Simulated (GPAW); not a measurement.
# BeS: second-harmonic generation and kin

Wanted: χ(2) of BeS below and across the gap. The cell comes from an older database entry, whose edges can differ from later determinations, mostly by under a per cent.

Calculated with GPAW 26.7.0; DFT, PBE, plane-wave PAW (GPAW data sets), scalar-relativistic, independent-particle second-harmonic generation.

Report form: the programs' logs are mostly left out.

The database entry behind the starting cell differs from later determinations by our own check (0.1 to 0.3 % short, probably kX units), so it need not match the best structure at ambient conditions.

**1. The structure**

It takes space group F-43m (No. 216, cubic). The conventional cell has a = 4.850 Å, b = 4.850 Å, c = 4.850 Å, α = 90.00°, β = 90.00°, γ = 90.00°. Nearest to S lie 4 Be at 2.10 Å. Be has 4 S at 2.10 Å nearest. Farther neighbours and most contacts between anions are not listed.

**2. Ground state**

First the ground state: is it a metal or has it a gap?

This step: DFT, PBE, plane-wave PAW (GPAW data sets), scalar-relativistic, ground state (GPAW 26.7.0).

The input, gs.py:

```python
from ase import Atoms
from ase.dft.bandgap import bandgap
from gpaw import GPAW, PW, FermiDirac

atoms = Atoms(['S', 'Be'],
              cell=[[0.000000000000, 2.425000000000, 2.425000000000],
                    [2.425000000000, 0.000000000000, 2.425000000000],
                    [2.425000000000, 2.425000000000, 0.000000000000]],
              scaled_positions=[[0.750000000000, 0.750000000000, 0.750000000000],
                                [0.000000000000, 0.000000000000, 0.000000000000]],
              pbc=[True, True, True])
atoms.calc = GPAW(mode=PW(500), xc='PBE', kpts={'size': (8, 8, 8), 'gamma': True},
                  occupations=FermiDirac(0.05), maxiter=150, txt='gs.txt')
print('energy (eV)', atoms.get_potential_energy())
print('Fermi level (eV)', atoms.calc.get_fermi_level())
print('valence electrons', atoms.calc.get_number_of_electrons())
print('gap (eV)', bandgap(atoms.calc, output=None)[0])
print('direct gap (eV)', bandgap(atoms.calc, direct=True, output=None)[0])
atoms.calc.write('gs.gpw')
```

Command:

```
> OMP_NUM_THREADS=1 python gs.py
```

Wall time 3.6 s (1 thread of Arm Neoverse V2, shared host); peak memory 0.12 GiB.

Numbers from this step:

* energy: -9.918 eV
* Fermi energy: 6.560 eV
* gap on the k-mesh: 3.103 eV
* direct gap on the mesh: 5.644 eV
* electrons: 8

There is a gap, 3.10 eV on this mesh (points off the mesh can give less).

**3. Momentum matrix elements**

First the matrix elements, on the mesh without point-group folding.

This step: DFT, PBE, plane-wave PAW (GPAW data sets), scalar-relativistic, bands at fixed density, momentum matrix elements (GPAW 26.7.0).

The input, nlo.py:

```python
from ase.dft.bandgap import bandgap
from gpaw import GPAW, FermiDirac
from gpaw.nlopt.matrixel import make_nlodata

calc = GPAW('gs.gpw').fixed_density(kpts={'size': (12, 12, 12), 'gamma': False}, nbands=22, convergence={'bands': 16},
                                    occupations=FermiDirac(0.001), symmetry={'point_group': False, 'time_reversal': True}, txt='nlo.txt')
print('gap (eV)', bandgap(calc, output=None)[0])
print('direct gap (eV)', bandgap(calc, direct=True, output=None)[0])
print('top band over the Fermi level (eV)', min(calc.get_eigenvalues(kpt=k)[15] for k in range(len(calc.get_ibz_k_points()))) - calc.get_fermi_level())
calc.write('nlo.gpw', mode='all')
make_nlodata('nlo.gpw', ni=0, nf=16).write('mml.npz')
```

Command:

```
> OMP_NUM_THREADS=1 python nlo.py
```

Wall time 2.5 min (1 thread); peak memory 0.54 GiB.

Numbers from this step:

```
direct gap on the mesh : 5.620 eV
```

**4. Second-harmonic generation**

χ(2) couples two photons to one and vanishes in a crystal with a centre of inversion.

This step: DFT, PBE, plane-wave PAW (GPAW data sets), scalar-relativistic, independent-particle second-harmonic generation (GPAW 26.7.0).

The input, shg.py:

```python
import numpy as np
from gpaw.mpi import world
from gpaw.nlopt.basic import NLOData
from gpaw.nlopt.shg import get_shg

nlodata = NLOData.load('mml.npz', comm=world)
w = np.linspace(0.05, 6, 121)
for pol in ['xyz']:
    x = get_shg(nlodata, freqs=w, eta=0.05, pol=pol, eshift=0, gauge='lg', out_name=f'shg_{pol}.npy')
    np.savetxt(f'shg_{pol}.txt', np.c_[w, x[1].real * 1e12, x[1].imag * 1e12], fmt='%.5g', header='eV, Re and Im chi(2) in pm/V')
```

Command:

```
> OMP_NUM_THREADS=1 python shg.py
```

Run time: 14 s. Hardware: 1 thread; peak memory 0.1 GiB.

This step gave:

```
largest chi(2) component at low energy : 4.568 pm/V
largest chi(2) at a resonance          : 123.7 pm/V
```

The |χ(2)(−2ω;ω,ω)|, xyz by pump photon energy:

pump photon energy (eV), |χ(2)(−2ω;ω,ω)|, xyz (pm/V) and a bar:
```
      0.2          5 
      0.4          5 
      0.6          5 
      0.8          5 
      1.0          5 
      1.2          6 
      1.4          6 
      1.6          6 #
      1.8          7 #
      2.0          8 #
      2.2          9 ##
      2.4         11 ##
      2.6         12 ###
      2.8         21 ######
      3.0         66 #####################
      3.2         66 #####################
      3.4         46 ##############
      3.6         70 ######################
      3.8         93 ##############################
      4.0         88 ############################
      4.2         79 #########################
      4.4         48 ###############
      4.6         25 #######
      4.8         20 #####
      5.0         12 ###
      5.2         17 ####
      5.4         34 ##########
      5.6         82 ##########################
      5.8         62 ###################
      6.0         51 ################
```

**5. What came out**

```yaml
largest_chi_2_component_at_low_energy_second_harmonic_generation_xyz: 4.57 pm/V
```

**Reading.** The largest component at low energy is 4.57 pm/V; the highest resonance of the components run reaches 124 pm/V on the program's fine grid, a height that hangs on mesh and broadening. Heights and fine structure depend on the k-mesh and the broadening typed. These are independent-particle sums without local fields or excitons, and a gap that is too small makes χ(2) too large. Besides steps told in other documents, this task had 1 run with a known fault of program or setting; those not told in a step above aren't shown.

[Machine, clock and banner lines and Python warnings are left out of the logs.]

[Logs are printed without paths, hosts, clocks, repeated set-up lines and the standing remarks that a program may print on its own settings, such as how far it seeks lower states.]

[Hosts, paths, dates, database ids (printed as entryN), source tags and the programs' standing remarks are cut or masked in the printed files.]
